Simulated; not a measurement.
# Effective band structure of GdAu2Si2 with antiparallel moments, part 2 of 2

Aim: the bands of GdAu2Si2 with antiparallel moments unfolded onto the small cell's zone, to see what the magnetic order does to them. Spin–orbit coupling is left out of the bands unless a step names it.

DFT, LDA+U, plane-wave PAW, default files, scalar-relativistic.

So far. Step 2 (Unfolding onto the small cell): The DOS rests on a finite mesh, so a small value at the Fermi level is uncertain. At the Fermi level the DOS is 2.40 states/eV a cell, and on the broadened curves Gd 5d holds 35 % of the total there.

**3. The host crystal**

System of this step: GdSi2Au2. Symmetry: I4/mmm, No. 139, tetragonal system. The conventional cell has a = 4.243 Å, b = 4.243 Å, c = 10.165 Å, α = 90.00°, β = 90.00°, γ = 90.00°. Nearest to Au lie 4 Si at 2.55 Å and 4 Au at 3.00 Å and 4 Gd at 3.31 Å. Nearest to Gd lie 8 Si at 3.20 Å and 8 Au at 3.31 Å. Nearest to Si lie 1 Si at 2.24 Å and 4 Au at 2.55 Å and 4 Gd at 3.20 Å. Farther neighbours are not listed.

The perfect host is the reference for the supercell.

Input file input.yaml:

```yaml
crystal:
  lattice:
    - [-2.1215, 2.1215, 5.08235]
    - [2.1215, -2.1215, 5.08235]
    - [2.1215, 2.1215, -5.08235]
  atoms:
    - { symbol: Au, position: [0.25, 0.75, 0.5] }
    - { symbol: Au, position: [0.75, 0.25, 0.5] }
    - { symbol: Gd, position: [0.0, 0.0, 0.0], spin: 7.0 }
    - { symbol: Si, position: [0.61, 0.61, 0.0] }
    - { symbol: Si, position: [0.39, 0.39, 0.0] }
magnetization:
  spin_polarized: true
kpoints:
  mp_grid: { grid: [14, 14, 14] }
  band_path:
    path:
      - [0.0, 0.0, 0.0]
      - [0.0, 0.0, 0.5]
      - [0.25, 0.25, 0.25]
      - [0.0, 0.5, 0.0]
      - [0.0, 0.0, 0.0]
      - [0.5, 0.5, -0.5]
      - [0.293561, 0.706439, -0.293561]
    npoints: 11
scf:
  occupations: { method: fermi_dirac, width: 0.05 }
  n_extra_bands: 12
hamiltonian:
  xc: lda
  pseudopotentials: { kind: paw }
  hubbard: [{ species: Gd, l: f, u_eff: 6 }]
output:
  forces: true
  stress: true
  dos:
    projected: true
    de: 0.05
    e_range: [-30, 12]
    nscf_kmesh: { grid: [18, 18, 18] }
  fatbands: true
```

Run with:

```bash
dft run input.yaml --threads 2 --pin off --max-ram 6144MiB --backend cpu --events-out ev --progress --plain --runs-dir out
```

Wall time 2.6 min (2 threads of Arm Neoverse V2, shared host); peak memory 2.6 GiB.

Numbers from this step:

- free energy: -36077.1206 eV
- energy at zero smearing: -36077.1153 eV
- smearing term TS: 0.01062 eV
- Fermi energy: 15.75 eV
- magnetization: 7.101 μB
- absolute magnetization: 7.248 μB
- site moments: -0.009643, -0.009643, 7.086, -0.01405, -0.01405 μB
- symmetry operations: 16
- pressure: -4.216 GPa
- share of occupied states in no projected shell: 0.0105 of the occupied states in the window
- DOS at the Fermi level: 1.295 states/eV/cell

Electronic bands along the path, in eV, zero at the Fermi level; # counts the bands kept:

```csv
point,up #22,up #23,up #24,up #25,down #16,down #17,down #18,down #19
Γ,-2.20,-1.37,0.32,0.32,-0.98,0.16,0.16,1.03
0.45 of the way,-2.20,-2.03,-1.48,2.22,-1.95,-1.31,2.03,2.41
X,-2.53,-2.40,-2.37,2.13,-2.37,-2.15,1.75,2.08
0.45 of the way,-2.61,-2.40,-2.38,1.98,-2.37,-2.23,1.89,1.92
P,-2.85,-2.39,-2.39,1.60,-2.33,-2.33,1.65,2.25
0.55 of the way,-2.14,-0.98,-0.88,0.77,-0.92,-0.79,1.02,2.08
N,-1.77,0.29,0.32,1.56,0.20,0.63,1.58,2.06
0.45 of the way,-1.63,-1.41,-0.16,0.81,-1.26,0.02,1.04,2.28
Γ,-2.20,-1.37,0.32,0.32,-0.98,0.16,0.16,1.03
0.55 of the way,-2.22,-0.98,1.25,1.25,-0.69,1.17,1.17,1.75
M,-1.36,-0.79,1.31,1.94,-0.57,1.75,2.01,2.24
0.45 of the way,-1.09,0.17,0.90,0.96,0.40,0.96,1.28,1.92
S,-1.75,-1.02,0.99,1.42,-0.98,1.40,1.64,1.95
```

Of the projections kept (Au s, Au d, Gd s, Gd d, Gd f, Si s, Si p, not projected), the largest for each band there; the rest of the weight can lie on other orbitals:

```csv
point,up #22,up #23,up #24,up #25,down #16,down #17,down #18,down #19
Γ,Si p 0.50,Gd d 0.93,Si p 0.80,Si p 0.80,Gd d 0.90,Si p 0.74,Si p 0.74,Au s 0.77
X,Au d 0.68,Au d 0.66,Gd d 0.52,Au s 0.50,Au d 0.66,Gd d 0.47,Gd f 0.39,Gd f 0.52
P,Si p 0.64,Au d 0.58,Au d 0.58,Si s 0.34,Au d 0.49,Au d 0.49,Si s 0.30,Gd f 0.83
N,Gd d 0.41,Si p 0.59,Gd d 0.60,Gd d 0.87,Si p 0.56,Gd d 0.50,Si p 0.55,Gd d 0.39
Γ,Si p 0.50,Gd d 0.93,Si p 0.80,Si p 0.80,Gd d 0.90,Si p 0.74,Si p 0.74,Au s 0.77
M,Gd s 0.37,Gd d 0.53,Gd d 0.95,Si s 0.65,Gd d 0.48,Si s 0.49,Gd d 0.93,Gd f 0.84
```

The DOS has structure finer than the step of the table below, so its rows give means over 1 eV, whole bins alone (the curve runs from -24.7 to 3.02 eV). Peaks (eV: height): total -23.2: 26.4, -21.0: 22.4, -8.6: 65.1, 2.5: 27.4; Au 5d -6.7: 4.82, -6.3: 4.94, -5.9: 9.78, -5.1: 9.76; Gd 4f -8.6: 63.9, 2.5: 24.2; Si 3p -6.7: 1.25, -5.9: 1.17, -2.9: 1.27, -1.8: 1.34; Gd 5d -10.3: 0.532, -1.6: 0.803, 2.4: 1.86, 2.7: 2.39.

* holds the states left over by the projection beside any projected weight of its own, shared among the starred shells. The DOS by E, zero at the Fermi level; means over each step; 7 of 11 lines; values in states/eV/cell:

```
E (eV)   total    Au 5d    Gd 4f    Si 3p    Gd 5d    Si 3s    Au 6s
   -24       0        0        0        0        0        0        0
   -23    3.00  0.00512        0   0.0298  0.00201  0.00466  0.00762
   -22       0        0        0        0        0        0        0
   -21    3.00  0.00739        0   0.0406  0.00268  0.00739   0.0110
   -20       0        0        0        0        0        0        0
   -19       0        0        0        0        0        0        0
   -18       0        0        0        0        0        0        0
   -17       0        0        0        0        0        0        0
   -16       0        0        0        0        0        0        0
   -15       0        0        0        0        0        0        0
   -14       0        0        0        0        0        0        0
   -13       0        0        0        0        0        0        0
   -12  0.0832   9.2e-4        0  0.00164   1.6e-4   0.0358   0.0280
   -11   0.900   0.0491  0.00172   0.0480   0.0243    0.475    0.205
   -10    1.35    0.171  0.00551    0.102    0.106    0.770    0.153
    -9    7.36    0.416     5.88    0.254    0.100    0.520    0.172
    -8    1.64    0.246     1.08    0.120   0.0240   0.0851   0.0676
    -7    4.16     2.71   0.0179    0.842    0.104   0.0604    0.303
    -6    7.72     6.21   0.0102    0.896    0.223   0.0716    0.195
    -5    7.63     6.49  0.00897    0.600    0.169    0.101    0.157
    -4    1.81     1.02  0.00171    0.452   0.0695   0.0813   0.0699
    -3    1.91    0.555  0.00270    0.732    0.251    0.142   0.0818
    -2    2.95    0.815  0.00548     1.16    0.572   0.0951    0.142
    -1    1.82    0.340  0.00821    0.664    0.518   0.0895   0.0586
     0    1.23    0.162   0.0149    0.417    0.430   0.0536   0.0380
     1    2.08    0.145   0.0718    0.354    0.836    0.218    0.204
     2    6.61    0.146     3.66    0.379     1.35    0.320    0.307
```

The spectra weight each projected shell by its atomic cross section (Dirac–Hartree–Slater) and angular factor, for unpolarised light with the analyser at 54.7° from the beam. Broadening, on top of any smearing of the DOS itself: a Gaussian of 0.45 eV and a Lorentzian of 0.2 eV plus 0.03 times the binding energy (full widths), Fermi edge at 20 K. Curves are cut 10 eV under the photon energy, above any shell that the free atom's threshold puts out of reach, or at the lower edge of the window: 11.2 eV at 21.2 eV, 24.7 eV at 60 eV, 24.7 eV at 250 eV, 24.7 eV at 1486.7 eV and 24.7 eV at 9251.7 eV. Dipole terms alone, which is rough above 3 keV; no background, satellites or final-state effects.

Share of each shell in the spectrum's area (%), by photon energy:

```
shell  21.2 eV  60 eV  250 eV  1486.7 eV  9251.7 eV
Au 6s      0.2    0.1     0.2        0.6        2.3
Au 5d     83.8   76.9     5.6       57.1       61.6
Gd 5p      0.0    4.9     4.0       13.6       31.0
Gd 5d     13.2    1.4     0.6        2.3        1.3
Gd 4f      0.9   12.9    85.5       24.0        1.6
Si 3s      0.5    1.2     1.6        1.7        1.5
Si 3p      1.3    2.6     2.5        0.7        0.1
```

Cross sections used, in Mb an electron:

```
shell  21.2 eV  60 eV  250 eV  1486.7 eV  9251.7 eV
Au 6s    0.081  0.010  0.0034     2.8e-4     1.1e-5
Au 5d      3.0    1.3  0.0086     0.0024     2.6e-5
Gd 5p        -   0.27   0.020     0.0019     4.3e-5
Gd 5d      3.8   0.18  0.0069     7.8e-4     4.3e-6
Gd 4f    0.093   0.58    0.36     0.0028     1.8e-6
Si 3s     0.13   0.15   0.018     5.3e-4     4.8e-6
Si 3p     0.15   0.13   0.012     8.8e-5     1.4e-7
```

This run is spin-polarised, with a net moment of 7.10 μB a cell. At the Fermi level the DOS is 1.30 states/eV a cell, and on the broadened curves Si 3p holds 35 % of the total there.

**4. Other settings**

This step: DFT, LDA+U, plane-wave PAW, default files, scalar-relativistic; changed: basis.ecutwfc = "550 eV", crystal.symmetry = {"detect": false}, scf.initial_density.chi_scale = 0.3.

System of this step: GdSi2Au2. Symmetry: I4/mmm, No. 139, tetragonal system. Conventional cell: a = 4.243 Å, b = 4.243 Å, c = 10.165 Å, α = 90.00°, β = 90.00°, γ = 90.00°. Nearest to Au lie 4 Si at 2.55 Å and 4 Au at 3.00 Å and 4 Gd at 3.31 Å. Nearest to Gd lie 8 Si at 3.20 Å and 8 Au at 3.31 Å. Nearest to Si lie 1 Si at 2.24 Å and 4 Au at 2.55 Å and 4 Gd at 3.20 Å. How the cell was made: magnetic; ordering vector: [0.5, 0.0, 0.0]. Farther neighbours are not listed.

Other settings are tried.

Input file input.yaml:

```yaml
crystal:
  lattice:
    - [-4.243, 4.243, 10.1647]
    - [2.1215, -2.1215, 5.08235]
    - [2.1215, 2.1215, -5.08235]
  atoms:
    - { symbol: Au, position: [0.125, 0.75, 0.5] }
    - { symbol: Au, position: [0.625, 0.75, 0.5] }
    - { symbol: Au, position: [0.375, 0.25, 0.5] }
    - { symbol: Au, position: [0.875, 0.25, 0.5] }
    - { symbol: Gd, position: [0.0, 0.0, 0.0], spin: 7.0 }
    - { symbol: Gd, position: [0.5, 0.0, 0.0], spin: -7.0 }
    - { symbol: Si, position: [0.305, 0.61, 0.0] }
    - { symbol: Si, position: [0.805, 0.61, 0.0] }
    - { symbol: Si, position: [0.195, 0.39, 0.0] }
    - { symbol: Si, position: [0.695, 0.39, 0.0] }
  symmetry: { detect: false }
magnetization:
  spin_polarized: true
kpoints:
  mp_grid: { grid: [10, 10, 10] }
scf:
  occupations: { method: fermi_dirac, width: 0.05 }
  n_extra_bands: 13
  initial_density: { chi_scale: 0.3 }
hamiltonian:
  xc: lda
  pseudopotentials: { kind: paw }
  hubbard: [{ species: Gd, l: f, u_eff: 6 }]
output:
  forces: true
  stress: true
  eigenstates:
    kpoints:
      - [0.0, 0.0, 0.0]
      - [0.0, 0.0, 0.08333333]
      - [0.0, 0.0, 0.16666667]
      - [0.0, 0.0, 0.25]
      - [0.0, 0.0, 0.33333333]
      - [0.0, 0.0, 0.41666667]
      # [... 12 more points ...]
      - [-0.206439, -0.3967805, -0.3967805]
      - [-0.412878, -0.293561, -0.293561]
    e_range: [-9.0, 4.0]
    unfold: { supercell_matrix: [[2, 0, 0], [0, 1, 0], [0, 0, 1]] }
basis:
  ecutwfc: "550 eV"
```

Run time: 25 s. Hardware: 2 threads; peak memory 4.1 GiB.

The run ended with an error.

The program's message: “Error: memory limit exceeded: the `cold-start seed` phase needs 10.41 GiB against the run's memory maximum of 6.00 GiB; largest carriers: wavefunctions 6.20 GiB, hubbard atomic tables 3.62 GiB, unmode …”

**5. What came out**

| Property | Result |
| --- | --- |
| least gap of the main run, on its meshes and path | under 0.05 eV or none |
| weight of the stored levels near the edges (6 eV each way at most) held by levels of under half a state | 0 %, in 0.0 levels a point |
| strongest listed peak within 13 eV of the zero, at 1486.7 eV | 8.6 eV binding, mostly Gd 4f |
| strongest listed peak within 13 eV of the zero, at 21.2 eV | 5.3 eV binding, mostly Au 5d |
| Au 5d centre of the filled part | -5.46 eV (9.6 states an atom) |

In GdAu2Si2 with antiparallel moments, 91 % of the unfolded weight of the stored levels near the edges (6 eV each way at most) lies in levels of weight 0.8 or more, which follow one band of the small cell, and 0 % in levels under 0.5 (counting the strongest levels, 40 or so a point); close or degenerate levels can share a band's weight without a visible splitting, and the cell has no clear gap on its mesh. At 21.2 eV the valence spectrum has its highest listed peak within 10.8 eV at 5.3 eV (Au 5d). At 1486.7 eV the valence spectrum has its highest listed peaks within 13 eV at 5.3 eV (Au 5d) and 8.6 eV (Gd 4f). The shell named is the one with most of the intensity, cross sections included, not always the one with most states there. The state is magnetic, reached from one typed start. Band theory can't give the multiplets or the screened and unscreened peaks that open f shells show in photoemission, so the f part is a rough guide. Spin–orbit coupling is left out, which matters for the heavy atoms here. The cell isn't relaxed at this level (forces up to 0.93 eV/Å). Point labels of the unfolded spectra are those of the small cell's ideal zone; band tables of other cells use their own zones, and a strained cell shifts the points a little. In an ordered cell, fractional weights come from the new period, which folds the small cell's bands onto each other and mixes them.

[Logs are printed without paths, hosts, clocks, repeated set-up lines and the standing remarks that a program may print on its own settings, such as how far it seeks lower states.]

[Hosts, paths, dates, database ids (printed as entryN), source tags and the programs' standing remarks are cut or masked in the printed files.]

[Maps of the electrostatic potential energy from the program leave out the sawtooth potential of an applied field or a dipole correction, so their vacuum need not be flat; work functions include it.]
